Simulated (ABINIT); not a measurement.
**Beyond one shot: H6PbCNCl3 (Pm)**

Wanted: G0W0 and self-consistent gaps of H6PbCNCl3 (Pm), with the cost of the cycles.

Program: ABINIT 10.8.3. Level of theory: PBEsol and many-body steps on it, plane waves. Results are calculated unless marked as measured.

**1. Set-up**

Symmetry: Pm, No. 6, monoclinic system. Conventional cell: a = 5.753 Å, b = 5.765 Å, c = 5.855 Å, α = 90.00°, β = 90.03°, γ = 90.00°. H has 1 C at 1.09 Å nearest. Nearest to H lie 1 N at 1.04 Å. Pb has 6 Cl at 2.88 to 2.99 Å nearest. C has 3 H at 1.09 Å and 1 N at 1.49 Å nearest. Farther neighbours and most contacts between anions are not listed.

The cell and positions are those that the Materials Project relaxed with its own functionals (PBE, PBE+U or r2SCAN), kept fixed. Spin-orbit coupling is left out unless a step names it.

**2. Empty states on the mesh, 2×2×2 mesh, 183 bands**

This step: ABINIT 10.8.3; DFT, PBEsol, plane waves, norm-conserving pseudopotentials.

The sums over transitions need many empty states on a uniform mesh; this step solves for them.

run.abi

```
acell 3*1.0 Angstrom
rprim 
  5.752832000000 0.000000000000 0.000000000000
  0.000000000000 5.764671000000 0.000000000000
  -0.002604000000 0.000000000000 5.855201000000
ntypat 5
znucl 1 82 6 7 17
natom 12
typat 1 1 1 1 1 1 2 3 4 5 5 5
xred 
  0.879476000000 0.500000000000 0.790423000000
  0.813252000000 0.344072000000 0.047387000000
  0.813252000000 0.655928000000 0.047387000000
  0.229661000000 0.354316000000 0.978538000000
  0.229661000000 0.645684000000 0.978538000000
  0.170957000000 0.500000000000 0.216412000000
  0.473988000000 0.000000000000 0.483874000000
  0.894268000000 0.500000000000 0.976848000000
  0.144932000000 0.500000000000 0.040731000000
  0.427891000000 0.000000000000 0.975558000000
  0.429192000000 0.500000000000 0.520036000000
  0.971826000000 0.000000000000 0.439660000000
pp_dirpath "pseudos"
pseudos "H.upf, Pb.upf, C.upf, N.upf, Cl.upf"
ecut 37
ngkpt 2 2 2
nshiftk 1
shiftk 0 0 0
kptopt 1
chksymbreak 0
iscf -2
irdden 1
istwfk *1
nband 183
nbdbuf 16
tolwfr 1e-09
nstep 60
prtvol 0
indata_prefix "in"
outdata_prefix "out"
tmpdata_prefix "tmp"
```

Command:

```bash
$ OMP_NUM_THREADS=1 mpirun -n 8 abinit run.abi > log
```

Numbers of over 12 decimals in the logs are rounded to 6 here.

What it wrote:

```text
.Version 10.8.3 of ABINIT. v10.8.2 released Aug 2026.

 Symmetries : space group Pm (#  6); Bravais mP (primitive monocl.)
[... echo of the input left out ...]
== DATASET  1 ==================================================================
-   mpi_nproc: 8, omp_nthreads: 1 (-1 if OMP is not activated)

--- !DatasetInfo
iteration_state: {dtset: 1, }
dimensions: {natom: 12, nkpt: 8, mband: 183, nsppol: 1, nspinor: 1, nspden: 1, mpw: 14134, }
cutoff_energies: {ecut:  37.0, pawecutdg:  -1.0, }
[...]
1.51846    1.51924    1.53116    1.54827    1.55180    1.55870    1.56272    1.57726
   1.58101    1.58534    1.59162    1.59994    1.60589    1.62829    1.63743    1.64309
   1.64354    1.64805    1.64900    1.65964    1.67991    1.68195    1.69321
 prteigrs : prtvol=0 or 1, do not print more k-points.

== END DATASET(S) ==============================================================
================================================================================

 -outvars: echo values of variables after computation  --------
            nband         183
             nkpt           8
          spgroup           6
 [... the other variables as echoed above ...]

 Calculation completed.
```

The job ended after 3.2 min (8 MPI ranks of AMD EPYC 7B13 (Zen 3), shared host; peak memory 1.1 GiB).

Numbers from this step:

```
gap                                                           : 2.463 eV
k of the valence top                                          : 0.5, 0.5, 0.5
k of the conduction bottom                                    : 0.5, 0.5, 0.5
least direct gap                                              : 2.463 eV
k points computed                                             : 8
lowest point of the top converged band, above the valence top : 41.55 eV
```

On this mesh the gap is 2.463 eV.

The density comes from a self-consistent run that is not shown.

**3. Screening, 2×2×2 mesh, 167 bands, screening to 103.4 eV**

The RPA dielectric matrix is built and inverted for each q.

This step: RPA screening on PBEsol, plane waves, norm-conserving pseudopotentials.

Changes to run.abi since step 2:

```diff
@@ -30,10 +30,11 @@
 chksymbreak 0
-iscf -2
-irdden 1
 istwfk *1
-nband 183
-nbdbuf 16
-tolwfr 1e-09
-nstep 60
-prtvol 0
+occopt 1
+irdwfk 1
+optdriver 3
+nband 167
+ecuteps 3.8
+inclvkb 2
+awtr 1
+symchi 1
 indata_prefix "in"
```

What it wrote:

```text
.Version 10.8.3 of ABINIT. v10.8.2 released Aug 2026.

 Symmetries : space group Pm (#  6); Bravais mP (primitive monocl.)
[... echo of the input left out ...]
== DATASET  1 ==================================================================
-   mpi_nproc: 8, omp_nthreads: 1 (-1 if OMP is not activated)

--- !DatasetInfo
iteration_state: {dtset: 1, }
dimensions: {natom: 12, nkpt: 8, mband: 167, nsppol: 1, nspinor: 1, nspden: 1, mpw: 14134, }
cutoff_energies: {ecut:  37.0, pawecutdg:  -1.0, }
electrons: {nelect:   5.80000000E+01, charge:   0.00000000E+00, occopt:   1.00000000E+00, tsmear:   1.00000000E-02, }

 SCREENING: Calculation of the susceptibility and dielectric matrices

 Based on a program developped by R.W. Godby, V. Olevano, G. Onida, and L. Reining.
 Incorporated in ABINIT by V. Olevano, G.-M. Rignanese, and M. Torrent.
.Using double precision arithmetic ; gwpc =  8

[... cell and pseudopotentials left out ...]
--------------------------------------------------------------------------------

 ==== K-mesh for the wavefunctions ====
 Number of points in the irreducible wedge :     8
[... list of points left out ...]
 Together with  2 symmetry operations and time-reversal symmetry
 yields     8 points in the full Brillouin Zone.

 ==== Q-mesh for the screening function ====
 Number of points in the irreducible wedge :     8
[... list of points left out ...]
 Together with  2 symmetry operations and time-reversal symmetry
 yields     8 points in the full Brillouin Zone.

 setmesh: FFT mesh size selected  =    40x   40x   40
          total number of points  =        64000

 vcoul_init : cutoff-mode = AUXILIARY_FUNCTION
 q-points for optical limit:   1
     1)      0.000010    0.000020    0.000030

- screening: taking advantage of time-reversal symmetry
- Maximum band index for partially occupied states nbvw = 29
- Remaining bands to be divided among processors   nbcw = 138
- Number of bands treated by each node ~17

 Number of electrons calculated from density =   58.0000; Expected =   58.0000
 average of density, n =  0.044262
 r_s =    1.7537
 omega_plasma =   20.2942 [eV]

 calculating chi0 at frequencies [eV] :
  1    0.000000E+00    0.000000E+00
  2    0.000000E+00    2.029422E+01

--------------------------------------------------------------------------------
  q-point number  1        q = ( 0.000000, 0.000000, 0.000000) [r.l.u.]
--------------------------------------------------------------------------------
[... chi0 elements left out ...]
 For q-point:  0.000010 0.000020 0.000030
  dielectric constant =   4.8776
  dielectric constant without local fields =   5.5886

  Average fulfillment of the sum rule on Im[epsilon] for q-point    1 :     60.66  [%]
[... wings left out ...]
  q-point number  2        q = ( 0.500000, 0.000000, 0.000000) [r.l.u.]
--------------------------------------------------------------------------------
[... chi0 elements left out ...]
  Average fulfillment of the sum rule on Im[epsilon] for q-point    2 :     67.00  [%]

 [... 6 further q-points ...]
```

Elapsed: 92 s, on 8 MPI ranks; peak memory 5.4 GiB; 12 min of CPU time.

This step gave:

```
ε∞ with local fields, on this mesh, along the program's q direction : 4.878
the same without local fields                                       : 5.589
plasma frequency                                                    : 20.29 eV
plane waves in the screening matrix                                 : 461
```

Local fields lower ε∞ by 13 %. On a Γ-centred mesh this coarse the value itself is usually too large, while a short band sum pulls it down.

**4. G0W0**

The self-energy is evaluated for the states that the input lists, and the levels follow from it, in one-shot runs by the linearised quasiparticle equation.

This step: G0W0 on PBEsol, plane waves, norm-conserving pseudopotentials.

Changes to run.abi since step 3:

```diff
@@ -33,8 +33,17 @@
 irdwfk 1
-optdriver 3
+optdriver 4
 nband 167
+gwcalctyp 0
+ecutsigx 37
+symsigma 1
+nkptgw 2
+kptgw 
+  0.5000000000 0.5000000000 0.5000000000
+  0.0000000000 0.0000000000 0.0000000000
+bdgw 
+  28 31
+  28 31
 ecuteps 3.8
-inclvkb 2
-awtr 1
-symchi 1
+irdscr 1
+ppmodel 1
 indata_prefix "in"
```

What it wrote:

```text
.Version 10.8.3 of ABINIT. v10.8.2 released Aug 2026.

 Symmetries : space group Pm (#  6); Bravais mP (primitive monocl.)
[... echo of the input left out ...]
== DATASET  1 ==================================================================
-   mpi_nproc: 8, omp_nthreads: 1 (-1 if OMP is not activated)

--- !DatasetInfo
iteration_state: {dtset: 1, }
dimensions: {natom: 12, nkpt: 8, mband: 167, nsppol: 1, nspinor: 1, nspden: 1, mpw: 14134, }
cutoff_energies: {ecut:  37.0, pawecutdg:  -1.0, }
electrons: {nelect:   5.80000000E+01, charge:   0.00000000E+00, occopt:   1.00000000E+00, tsmear:   1.00000000E-02, }

 SIGMA: Calculation of the GW corrections

 Based on a program developped by R.W. Godby, V. Olevano, G. Onida, and L. Reining.
 Incorporated in ABINIT by V. Olevano, G.-M. Rignanese, and M. Torrent.
.Using double precision arithmetic ; gwpc =  8

[... cell and pseudopotentials left out ...]
--------------------------------------------------------------------------------

 ==== K-mesh for the wavefunctions ====
 Number of points in the irreducible wedge :     8
[... list of points left out ...]
 Together with  2 symmetry operations and time-reversal symmetry
 yields     8 points in the full Brillouin Zone.

 ==== Q-mesh for screening function ====
 Number of points in the irreducible wedge :     8
[... list of points left out ...]
 Together with  2 symmetry operations and time-reversal symmetry
 yields     8 points in the full Brillouin Zone.

 vcoul_init : cutoff-mode = AUXILIARY_FUNCTION
 q-points for optical limit:   1
     1)      0.000010    0.000020    0.000030
 setmesh: FFT mesh size selected  =    60x   60x   64
          total number of points  =       230400

 Number of electrons calculated from density =   58.0000; Expected =   58.0000
 average of density, n =  0.044262
 r_s =    1.7537
 omega_plasma =   20.2942 [eV]

 === KS Band Gaps ===
  >>>> For spin  1
   Minimum direct gap =   2.4631 [eV], located at k-point      :   0.5000  0.5000  0.5000
   Fundamental gap    =   2.4631 [eV], Top of valence bands at :   0.5000  0.5000  0.5000
                                       Bottom of conduction at :   0.5000  0.5000  0.5000
 SIGMA fundamental parameters:
 PLASMON POLE MODEL  1
 number of plane-waves for SigmaX                14083
 number of plane-waves for SigmaC and W            461
 number of plane-waves for wavefunctions         14083
 number of bands                                   167
 number of independent spin polarizations            1
 number of spinorial components                      1
 number of k-points in IBZ                           8
 number of q-points in IBZ                           8
 number of symmetry operations                       2
 number of k-points in BZ                            8
 number of q-points in BZ                            8
 number of frequencies for dSigma/dE                 9
 frequency step for dSigma/dE [eV]                0.25
 number of omega for Sigma on real axis              0
 max omega for Sigma on real axis  [eV]           0.00
 zcut for avoiding poles [eV]                     0.10

 EPSILON^-1 parameters (SCR file):
 dimension of the eps^-1 matrix on file            461
 dimension of the eps^-1 matrix used               461
 number of plane-waves for wavefunctions         14083
 number of bands                                   167
 number of q-points in IBZ                           8
 number of frequencies                               2
 number of real frequencies                          1
 number of imag frequencies                          1

 matrix elements of self-energy operator (all in [eV])

 Perturbative Calculation

--- !SelfEnergy_ee
iteration_state: {dtset: 1, }
kpoint     : [   0.500,    0.500,    0.500, ]
spin       : 1
KS_gap     :    2.463
QP_gap     :    4.076
Delta_QP_KS:    1.612
data: !SigmaeeData |
     Band     E0 <VxcDFT>   SigX SigC(E0)      Z dSigC/dE  Sig(E)    E-E0       E
       28  -0.548 -13.932 -18.306   3.045   0.775  -0.291 -14.962  -1.029  -1.578
       29   0.627 -15.051 -17.601   1.894   0.794  -0.260 -15.572  -0.520   0.107
       30   3.091 -10.596  -6.392  -2.877   0.823  -0.215  -9.503   1.092   4.183
       31   3.113 -10.532  -6.307  -2.886   0.824  -0.213  -9.428   1.103   4.216

--- !SelfEnergy_ee
iteration_state: {dtset: 1, }
kpoint     : [   0.000,    0.000,    0.000, ]
spin       : 1
KS_gap     :    5.799
QP_gap     :    7.612
Delta_QP_KS:    1.813
data: !SigmaeeData |
     Band     E0 <VxcDFT>   SigX SigC(E0)      Z dSigC/dE  Sig(E)    E-E0       E
       28  -0.725 -13.651 -18.066   3.066   0.773  -0.293 -14.694  -1.043  -1.767
       29  -0.698 -13.665 -18.067   3.058   0.774  -0.293 -14.705  -1.040  -1.738
       30   5.101  -7.648  -3.631  -3.101   0.843  -0.186  -6.876   0.773   5.874
       31   6.045 -11.497  -6.923  -3.155   0.807  -0.239 -10.351   1.146   7.190

== END DATASET(S) ==============================================================
================================================================================

 -outvars: echo values of variables after computation  --------
           etotal      0.0000000000E+00
            nband         167
             nkpt           8
          spgroup           6
 [... the other variables as echoed above ...]

 Calculation completed.
```

Run time: 21 s. Hardware: 8 MPI ranks; peak memory 3.3 GiB.

This step gave:

```yaml
g0w0_gap_on_the_points_computed: 4.076 eV
starting_gap_on_the_mesh: 2.463 eV
k_of_the_valence_top: 0.5, 0.5, 0.5
k_of_the_conduction_bottom: 0.5, 0.5, 0.5
z_at_the_valence_top: 0.794
z_at_the_conduction_bottom: 0.823
least_direct_g0w0_gap_on_the_computed_points: 4.076 eV
```

The gap on the mesh goes from 2.46 eV to 4.08 eV, a correction of +1.61 eV.

**5. evGW0, cycle 1**

This step: evGW0 on PBEsol, plane waves, norm-conserving pseudopotentials.

Changes to run.abi since step 4:

```diff
@@ -35,12 +35,24 @@
 nband 167
-gwcalctyp 0
+gwcalctyp 10
 ecutsigx 37
 symsigma 1
-nkptgw 2
+nkptgw 8
 kptgw 
+  0.0000000000 0.0000000000 0.0000000000
+  0.5000000000 0.0000000000 0.0000000000
+  0.0000000000 0.5000000000 0.0000000000
+  0.5000000000 0.5000000000 0.0000000000
+  0.0000000000 0.0000000000 0.5000000000
+  0.5000000000 0.0000000000 0.5000000000
+  0.0000000000 0.5000000000 0.5000000000
   0.5000000000 0.5000000000 0.5000000000
-  0.0000000000 0.0000000000 0.0000000000
 bdgw 
-  28 31
-  28 31
+  15 36
+  15 36
+  15 36
+  15 36
+  15 36
+  15 36
+  15 36
+  15 36
 ecuteps 3.8
```

What it wrote:

```text
.Version 10.8.3 of ABINIT. v10.8.2 released Aug 2026.

 Symmetries : space group Pm (#  6); Bravais mP (primitive monocl.)
[... echo of the input left out ...]
== DATASET  1 ==================================================================
-   mpi_nproc: 8, omp_nthreads: 1 (-1 if OMP is not activated)

--- !DatasetInfo
iteration_state: {dtset: 1, }
dimensions: {natom: 12, nkpt: 8, mband: 167, nsppol: 1, nspinor: 1, nspden: 1, mpw: 14134, }
cutoff_energies: {ecut:  37.0, pawecutdg:  -1.0, }
electrons: {nelect:   5.80000000E+01, charge:   0.00000000E+00, occopt:   1.00000000E+00, tsmear:   1.00000000E-02, }

 SIGMA: Calculation of the GW corrections

 Based on a program developped by R.W. Godby, V. Olevano, G. Onida, and L. Reining.
 Incorporated in ABINIT by V. Olevano, G.-M. Rignanese, and M. Torrent.
.Using double precision arithmetic ; gwpc =  8

[... cell and pseudopotentials left out ...]
--------------------------------------------------------------------------------

 ==== K-mesh for the wavefunctions ====
 Number of points in the irreducible wedge :     8
[... list of points left out ...]
 Together with  2 symmetry operations and time-reversal symmetry
 yields     8 points in the full Brillouin Zone.

 ==== Q-mesh for screening function ====
 Number of points in the irreducible wedge :     8
[... list of points left out ...]
 Together with  2 symmetry operations and time-reversal symmetry
 yields     8 points in the full Brillouin Zone.

 vcoul_init : cutoff-mode = AUXILIARY_FUNCTION
 q-points for optical limit:   1
     1)      0.000010    0.000020    0.000030
 setmesh: FFT mesh size selected  =    60x   60x   64
          total number of points  =       230400

 Number of electrons calculated from density =   58.0000; Expected =   58.0000
[...]
spin       : 1
KS_gap     :    3.529
QP_gap     :    5.257
Delta_QP_KS:    1.728
data: !SigmaeeData |
     Band     E_DFT   <VxcDFT>   E(N-1)  <Hhartree>   SigX  SigC[E(N-1)]    Z     dSigC/dE  Sig[E(N)]  DeltaE  E(N)_pert E(N)_diago
[...]
--- !SelfEnergy_ee
iteration_state: {dtset: 1, }
kpoint     : [   0.500,    0.500,    0.500, ]
spin       : 1
KS_gap     :    2.463
QP_gap     :    4.076
Delta_QP_KS:    1.612
data: !SigmaeeData |
     Band     E_DFT   <VxcDFT>   E(N-1)  <Hhartree>   SigX  SigC[E(N-1)]    Z     dSigC/dE  Sig[E(N)]  DeltaE  E(N)_pert E(N)_diago
[...]
35     7.728    -9.049     7.728    16.777    -4.249    -3.279     0.834    -0.200    -7.781     1.268     8.996     9.249
       36     8.279    -9.710     8.279    17.990    -4.801    -3.380     0.823    -0.215    -8.451     1.259     9.538     9.809

 New Fermi energy :        8.065397E-02 Ha ,    2.194706E+00 eV

 === QP Band Gaps ===
  >>>> For spin  1
   Minimum direct gap =   4.4451 [eV], located at k-point      :   0.5000  0.5000  0.5000
   Fundamental gap    =   4.4451 [eV], Top of valence bands at :   0.5000  0.5000  0.5000
                                       Bottom of conduction at :   0.5000  0.5000  0.5000

 writing QP data on file : out_QPS

 Convergence of QP corrections
 >>>>> For spin  1 <<<<<
.  kptgw no:  1; Maximum DeltaE = ( -15.572   0.000) for band index:  6
.  kptgw no:  2; Maximum DeltaE = (  -1.043  -0.000) for band index:  6
.  kptgw no:  3; Maximum DeltaE = (  -1.073  -0.000) for band index:  6
[...]
.  kptgw no:  7; Maximum DeltaE = (  -1.027  -0.000) for band index:  6
.  kptgw no:  8; Maximum DeltaE = (  -1.033   0.000) for band index:  6

== END DATASET(S) ==============================================================
================================================================================

 -outvars: echo values of variables after computation  --------
           etotal      0.0000000000E+00
            nband         167
             nkpt           8
          spgroup           6
 [... the other variables as echoed above ...]

 Calculation completed.
```

Elapsed: 5.4 min, on 8 MPI ranks; peak memory 8.2 GiB.

This step gave:

```yaml
quasiparticle_gap_on_the_mesh: 4.445 eV
gap_of_the_density_functional_on_the_mesh: 2.463 eV
k_of_the_valence_top: 0.5, 0.5, 0.5
k_of_the_conduction_bottom: 0.5, 0.5, 0.5
z_at_the_valence_top: 0.794
z_at_the_conduction_bottom: 0.823
least_direct_quasiparticle_gap_on_the_computed_points: 4.445 eV
```

Against G0W0 in ABINIT (2×2×2 mesh, 167 bands, screening to 103.4 eV, Godby-Needs plasmon pole), the gap moves by +0.369 eV. This first cycle still uses the starting levels; it takes the full correction, at all points of the mesh, and its linearised value is 4.076 eV.

**6. evGW0, cycle 2**

The corrected levels of the last cycle go back in.

Changes to run.abi since step 5:

```diff
@@ -60,2 +60,3 @@
 ppmodel 1
+irdqps 1
 indata_prefix "in"
```

What it wrote:

```text
.Version 10.8.3 of ABINIT. v10.8.2 released Aug 2026.

 Symmetries : space group Pm (#  6); Bravais mP (primitive monocl.)
[... echo of the input left out ...]
== DATASET  1 ==================================================================
-   mpi_nproc: 8, omp_nthreads: 1 (-1 if OMP is not activated)

--- !DatasetInfo
iteration_state: {dtset: 1, }
dimensions: {natom: 12, nkpt: 8, mband: 167, nsppol: 1, nspinor: 1, nspden: 1, mpw: 14134, }
cutoff_energies: {ecut:  37.0, pawecutdg:  -1.0, }
[...]
.  kptgw no:  3; Maximum DeltaE = (   0.082   0.000) for band index: 19
[...]
.  kptgw no:  7; Maximum DeltaE = (   0.077   0.001) for band index: 21
.  kptgw no:  8; Maximum DeltaE = (   0.074   0.000) for band index: 20

== END DATASET(S) ==============================================================
================================================================================

 -outvars: echo values of variables after computation  --------
           etotal      0.0000000000E+00
            nband         167
             nkpt           8
          spgroup           6
 [... the other variables as echoed above ...]

 Calculation completed.
```

Run time: 5.4 min. Hardware: 8 MPI ranks; peak memory 8.2 GiB; 43 min of CPU time.

This step gave:

```yaml
quasiparticle_gap_on_the_mesh: 4.288 eV
gap_of_the_density_functional_on_the_mesh: 2.463 eV
k_of_the_valence_top: 0.5, 0.5, 0.5
k_of_the_conduction_bottom: 0.5, 0.5, 0.5
least_direct_quasiparticle_gap_on_the_computed_points: 4.288 eV
```

Against the cycle before, the gap moves by −0.157 eV.

[end of part 1 of 3]

[Paths, hosts, dates, memory and timing lines, banners, echoed tables and standing remarks are left out of the program output.]

[Logs are printed without paths, hosts, clocks, repeated set-up lines and the standing remarks that a program may print on its own settings, such as how far it seeks lower states.]

[Runs of the session that timed out or met a known fault of the program may be left out.]

[Hosts, paths, dates, database ids (printed as entryN), source tags and the programs' standing remarks are cut or masked in the printed files.]

[G0W0 gaps are taken among the corrected bands and points alone; a level outside them can change the order at an edge.]

[Where the unnamed code stands beside ABINIT at settings called matched, ABINIT's density can come from a denser mesh and the files from another edition; pairs whose starting gaps differed by over 0.03 eV were left out, so agreement reads better than it is.]
